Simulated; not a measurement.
# How Ga absorbs and reflects light

Aim: the dielectric function of Ga, and the optical constants that follow from it.

Method: DFT, PBE, plane-wave PAW, default files, scalar-relativistic, independent-particle optical response without local fields.

## 1. The starting structure

It takes space group Cmce (No. 64, orthorhombic). Conventional cell: a = 4.523 Å, b = 7.661 Å, c = 4.524 Å, α = 90.00°, β = 90.00°, γ = 90.00°. Nearest to Ga lie 5 Ga at 2.48 to 2.73 Å.

## 2. Ground state and bands

The self-consistent density comes first; it also tells whether there is a gap, which decides the occupations and the need for a Drude term.

This step: DFT, PBE, plane-wave PAW, default files, scalar-relativistic, ground state.

input.yaml

```yaml
crystal:
  lattice:
    - [2.2615, -3.8305, 0.0]
    - [2.2615, 3.8305, 0.0]
    - [0.0, 0.0, 4.524]
  atoms:
    - { symbol: Ga, position: [0.3451, 0.6549, 0.419] }
    - { symbol: Ga, position: [0.1549, 0.8451, 0.919] }
    - { symbol: Ga, position: [0.6549, 0.3451, 0.581] }
    - { symbol: Ga, position: [0.8451, 0.1549, 0.081] }
kpoints:
  mp_grid: { grid: [6, 6, 5] }
  band_path:
    path:
      - [[0.0, 0.0, 0.0], [0.33714094, 0.33714094, 0.0], [0.0, 0.5, 0.0], [0.0, 0.5, 0.5], [0.33714094, 0.33714094, 0.5], [0.0, 0.0, 0.5], [0.0, 0.0, 0.0], [-0.5, 0.5, 0.0], [-0.33714094, 0.66285906, 0.0], [-0.33714094, 0.66285906, 0.5], [-0.5, 0.5, 0.5], [-0.5, 0.5, 0.0]]
      - [[0.0, 0.0, 0.5], [-0.5, 0.5, 0.5]]
    npoints: 4
scf:
  occupations: { method: fermi_dirac, width: 0.05 }
  n_extra_bands: 8
hamiltonian:
  xc: pbe
  pseudopotentials: { kind: paw }
output:
  forces: true
  stress: true
  populations: true
  write_bands: true
```

On the command line:

```
$ dft run input.yaml --threads 4 --pin off --max-ram 8192MiB --backend cpu --events-out ev --progress --plain --runs-dir out
```

The runs that follow: spectrum. Settings of the main run: response mesh 10×10×10, line width 0.1 eV, carrier damping 0.05 eV, cutoff 420 eV, Fermi-Dirac occupations, smearing width 0.05 eV.

Before running: what should come out for the Drude plasma energy, first axis?

At this level (PBE, independent particles) Ga is a metal with a Drude plasma energy of 8.4 eV along x, 3.1 eV along y and 5.3 eV along z; it reflects 80 % at 550 nm for E ∥ x. Along x the bare Drude plasma energy is 8.4 eV; Re ε first rises through zero at 13.14 eV, higher, since interband strength adds to the carriers'. A polished face would reflect 78 % of daylight and look near white (CIE x = 0.306, y = 0.331 under D65).

* main peak of the optical conductivity above 1 eV, first axis: 2.07 eV
* Drude plasma energy, first axis: 8.40 eV

In the base run ε includes the program's bounded estimate of what the bands above those summed add. The carriers' damping of 0.05 eV is typed, not computed; at 0.8 eV the carriers give 10 % of Im ε along the first axis; the rest comes from the sum over bands, which at low energy also holds close bands and the noise of the mesh. The Fermi-Dirac width of 0.05 eV acts as an electron temperature of 580 K in the carriers' term.

Wall times of the underlying runs (PBE, Ga, 4 atoms, cutoff 420 eV), all on 4 threads of Intel Xeon at 2.50GHz (Skylake/Cascade Lake), shared host:

| run | k-mesh | dense mesh | wall time |
| --- | --- | --- | --- |
| SCF and bands | 6×6×5 | – | 5.1 s |
| SCF and optical response | 8×8×7 | 10×10×10 | 7 min |

[Logs are printed without paths, hosts, clocks, repeated set-up lines and the standing remarks that a program may print on its own settings, such as how far it seeks lower states.]

[Hosts, paths, dates, database ids (printed as entryN), source tags and the programs' standing remarks are cut or masked in the printed files.]
